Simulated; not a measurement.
# Cost against accuracy in the optics of LiTaO3

How far do the settings move the optical read-outs of LiTaO3?

Main program and level: unnamed code; DFT, PBE, plane-wave PAW, default files, scalar-relativistic, independent-particle optical response without local fields.

## Step 1: Starting point

Symmetry: R3c, No. 161, trigonal system. Conventional cell: a = 5.154 Å, b = 5.154 Å, c = 13.783 Å, α = 90.00°, β = 90.00°, γ = 120.00°. Ta has 6 O at 1.91 to 2.07 Å nearest. Nearest to O lie 2 Ta at 1.91 to 2.07 Å and 2 Li at 2.04 to 2.31 Å. Nearest to Li lie 6 O at 2.04 to 2.31 Å. Farther neighbours and most contacts between anions are not listed.

## Step 2: Spectrum

The spectrum is a sum over vertical transitions between filled and empty bands at the fixed density, so many empty bands are needed.

input.yaml reads:

```yaml
crystal:
  lattice:
    - [2.577, 1.4878316437, 4.5943333333]
    - [-2.577, 1.4878316437, 4.5943333333]
    - [0.0, -2.9756632874, 4.5943333333]
  atoms:
    - { symbol: Ta, position: [0.4991, 0.4991, 0.4991] }
    - { symbol: Ta, position: [0.9991, 0.9991, 0.9991] }
    - { symbol: O, position: [0.1363, 0.77357, 0.38073] }
    - { symbol: O, position: [0.77357, 0.38073, 0.1363] }
    - { symbol: O, position: [0.38073, 0.1363, 0.77357] }
    - { symbol: O, position: [0.88073, 0.27357, 0.6363] }
    - { symbol: O, position: [0.6363, 0.88073, 0.27357] }
    - { symbol: O, position: [0.27357, 0.6363, 0.88073] }
    - { symbol: Li, position: [0.2192, 0.2192, 0.2192] }
    - { symbol: Li, position: [0.7192, 0.7192, 0.7192] }
kpoints:
  mp_grid: { grid: [5, 5, 5] }
scf:
  occupations: { method: fixed }
hamiltonian:
  xc: pbe
  pseudopotentials: { kind: paw }
output:
  optics:
    e_range: [0, 14]
    de: 0.05
    sigma: 0.1
    nscf_kmesh: { grid: [6, 6, 6] }
    bands: { spectra_wanted_up_to: 14 }
```

Launch:

```console
$ dft run input.yaml --threads 4 --pin off --max-ram 8192MiB --backend cpu --events-out ev --progress --plain --runs-dir out
```

Numbers of over 12 decimals in the logs are rounded to 6 here.

Output:

```text
[...]
Crystal: 10 atoms, lattice volume = 105.692 Å³
Basis set: ecut = 420 eV, 2079 PW (Γ)
Bands: 44, of which v1, the nominal top of the filled ones, is band 34 counted from 1 (33 counted from 0)
[...]
Space group: R3c (ITA 161), of the structure as read, at distance tolerance 4.7e-5 Å
k-points: 19 of 125 (time reversal used)
[...]
preconditioner: auto → Resta (q_TF=auto, 2.535 Å⁻¹)  ε∞=5.0  [insulator: Δε(μ)=3.904 eV  Ē_g=12.567 eV  n_scr=26 (ndim 8)  ℏωp=25.0 eV  f_vac=0.018  ε∞_Penn≈5.0]
[...]
SCF 1 converged in 9 iterations: F = -23690.731056 eV  dr2 = 1.81e-12
[...]
SCF converged after 9 iterations
Free energy (F): -23690.731056 eV
[...]
Fermi energy:    7.698703 eV
[...]
(head of the table of spectra)
# eps_inf(xx yy zz) = 5.260909 5.260909 5.136551
# eps_inf_bands = all
# eps_inf_summed_bands(xx yy zz) = 5.123304 5.123304 4.991855
# eps_inf_completed(xx yy zz) = 5.260909 5.260909 5.136551
# k_sum = mesh_cells
# eps2_relative_error = 0.0014
# eps_inf_relative_error = 0.0039
# f_sum_n_eff(xx yy zz) = 41.481597 41.481597 40.758324 of n_electrons = 68.000000
# f_sum_n_eff_momentum_only(xx yy zz) = 36.563779 36.563779 36.046135
# n_bands = 70
# n_bands_set_by = photon_energy
# valid_up_to_ev = 23.236095
# loss_band_truncation_warned_of = loss_summed_bands_xx loss_summed_bands_yy loss_summed_bands_zz
# evaluated_top_ev = 93.000000
# all_electron_strengths = true
# band_completion = completed
# lanczos_steps = 8
# wanted_up_to_ev = 14.000000
# change_inside_cells = 0.0003 (estimated)
```

Elapsed: 32 s, on 4 threads of Intel Xeon Platinum 8488C (Sapphire Rapids), shared host; peak memory 1.5 GiB; 2 min of CPU time.

This step gave:

| Property | Result |
| --- | --- |
| electronic dielectric constant ε∞, mean over x, y and z (by symmetry where fewer were run) | 5.219 |
| absorption onset, first axis (α over 10⁴ cm⁻¹, or the direct gap if that lies higher) | 3.935 eV |
| main peak of Im epsilon, first axis | 5.694 eV |
| least direct gap on the mesh | 3.929 eV |
| bands summed | 70 |
| spectra valid up to | 23.24 eV |
| program's estimate of the k-sum error in Im epsilon | 0.14 % |
| electrons in the f-sum | 41.48 |

The Im ε by photon energy; read off at these points:

```csv
photon energy (eV),E ∥ x or y,E ∥ z
3.750,8.8e-4,4.0e-5
4.000,0.316,0.0635
4.250,1.60,1.02
4.500,5.63,6.47
4.750,7.34,9.71
4.950,8.48,10.2
5.000,8.73,10.0
5.050,8.75,9.47
5.250,8.00,6.45
5.500,8.40,5.27
5.700,9.20,7.07
5.750,8.96,7.57
5.950,7.87,8.63
6.000,8.01,8.60
6.250,7.60,6.67
6.500,5.23,5.41
6.750,4.21,3.77
7.000,3.46,2.59
7.250,2.77,1.89
7.500,2.15,1.69
7.750,1.91,1.79
8.000,1.88,1.92
8.250,1.88,2.21
8.500,2.06,2.11
8.750,2.54,2.51
9.000,3.95,4.11
9.200,4.94,5.74
9.250,4.86,5.85
9.500,4.55,4.72
9.750,4.08,3.99
10.000,4.11,3.53
10.250,4.08,3.78
10.500,3.35,3.42
10.750,3.27,3.21
11.000,3.39,3.31
11.250,3.57,4.28
11.500,3.63,3.78
11.750,3.04,2.71
12.000,2.55,2.22
12.250,2.67,2.12
12.500,2.45,2.17
12.750,2.51,2.08
13.000,2.26,2.31
13.250,2.20,2.30
13.500,2.25,2.39
13.750,2.28,2.12
14.000,2.28,2.21
```

The most distinct maxima of the Im ε (E ∥ x or y) lie at 5.70 and 9.20 eV, the highest at 5.7 eV. 

## Step 3: Functional LDA

Another local or semilocal functional on the same cell shows how much of the result is the choice of functional.

This step: DFT, LDA, plane-wave PAW, default files, scalar-relativistic, independent-particle optical response without local fields.

input.yaml, as its differences from that of step 2:

```diff
@@ -21,3 +21,3 @@
 hamiltonian:
-  xc: pbe
+  xc: lda
   pseudopotentials: { kind: paw }
```

Output:

```text
[...]
Crystal: 10 atoms, lattice volume = 105.692 Å³
Basis set: ecut = 420 eV, 2079 PW (Γ)
Bands: 44, of which v1, the nominal top of the filled ones, is band 34 counted from 1 (33 counted from 0)
[...]
k-points: 19 of 125 (time reversal used)
[...]
SCF 1 converged in 10 iterations: F = -23112.765399 eV  dr2 = 5.62e-13
[...]
SCF converged after 10 iterations
Free energy (F): -23112.765399 eV
[...]
Fermi energy:    7.309120 eV
[...]
(head of the table of spectra)
# eps_inf(xx yy zz) = 5.447665 5.447665 5.327583
# eps_inf_bands = all
# eps_inf_summed_bands(xx yy zz) = 5.310247 5.310247 5.182919
# eps_inf_completed(xx yy zz) = 5.447665 5.447665 5.327583
# k_sum = mesh_cells
# eps2_relative_error = 0.0013
# eps_inf_relative_error = 0.0039
# f_sum_n_eff(xx yy zz) = 41.601843 41.601843 40.866912 of n_electrons = 68.000000
# f_sum_n_eff_momentum_only(xx yy zz) = 36.806607 36.806607 36.289788
# n_bands = 70
# n_bands_set_by = photon_energy
# valid_up_to_ev = 22.981383
[...]
# evaluated_top_ev = 92.600000
# all_electron_strengths = true
# band_completion = completed
# lanczos_steps = 8
# wanted_up_to_ev = 14.000000
# change_inside_cells = 0.0004 (estimated)
```

Elapsed: 32 s, on 4 threads; peak memory 1.5 GiB.

Numbers from this step:

```
electronic dielectric constant ε∞, mean over x, y and z (by symmetry where fewer were run) : 5.408
absorption onset, first axis (α over 10⁴ cm⁻¹, or the direct gap if that lies higher)      : 3.805 eV
main peak of Im epsilon, first axis                                                        : 5.594 eV
least direct gap on the mesh                                                               : 3.796 eV
spectra valid up to                                                                        : 22.98 eV
program's estimate of the k-sum error in Im epsilon                                        : 0.13 %
electrons in the f-sum                                                                     : 41.60
```

The runs together, line E ∥ x or y. The Im ε, E ∥ x or y by photon energy; read off at these points:

```csv
photon energy (eV),base run,functional LDA
3.50,0,0
4.00,0.316,0.777
4.50,5.63,6.95
5.00,8.73,8.76
5.50,8.40,8.99
5.60,8.77,9.43
5.70,9.20,8.61
6.00,8.01,8.30
6.50,5.23,4.63
7.00,3.46,3.28
7.50,2.15,2.08
8.00,1.88,2.00
8.50,2.06,2.31
9.00,3.95,4.53
9.10,4.63,5.01
9.20,4.94,4.70
9.50,4.55,4.27
10.00,4.11,4.34
10.50,3.35,3.37
11.00,3.39,3.33
11.50,3.63,3.43
12.00,2.55,2.75
12.50,2.45,2.66
13.00,2.26,2.46
13.50,2.25,2.37
14.00,2.28,2.31
```

ε∞ goes from 5.22 to 5.41, the least direct gap goes from 3.93 to 3.80 eV, the onset goes from 3.94 to 3.80 eV and the main peak goes from 5.69 to 5.59 eV, at about the same cost.

## Step 4: Summary of results

```
electronic dielectric constant ε∞, mean over x, y and z (by symmetry where fewer were run) (independent particles) : 5.22
absorption onset, first axis (α over 10⁴ cm⁻¹, or the direct gap if that lies higher)                              : 3.94 eV
main peak of Im epsilon, first axis                                                                                : 5.69 eV
```

What this shows: ε∞ moves in “functional LDA” (+4 %). Absorption passes 10⁴ cm⁻¹ from the direct gap on, 3.93 eV, in the ultraviolet, so the visible is passed. Excitons and phonon-assisted transitions are missing, and so are local fields; PBE gaps are as a rule too small, which pulls the onset down and ε∞ up. In the base run ε includes the program's bounded estimate of what the bands above those summed add. Spin-orbit coupling is left out although heavy atoms are present.

[Logs are printed without paths, hosts, clocks, repeated set-up lines and the standing remarks that a program may print on its own settings, such as how far it seeks lower states.]

[Hosts, paths, dates, database ids (printed as entryN), source tags and the programs' standing remarks are cut or masked in the printed files.]
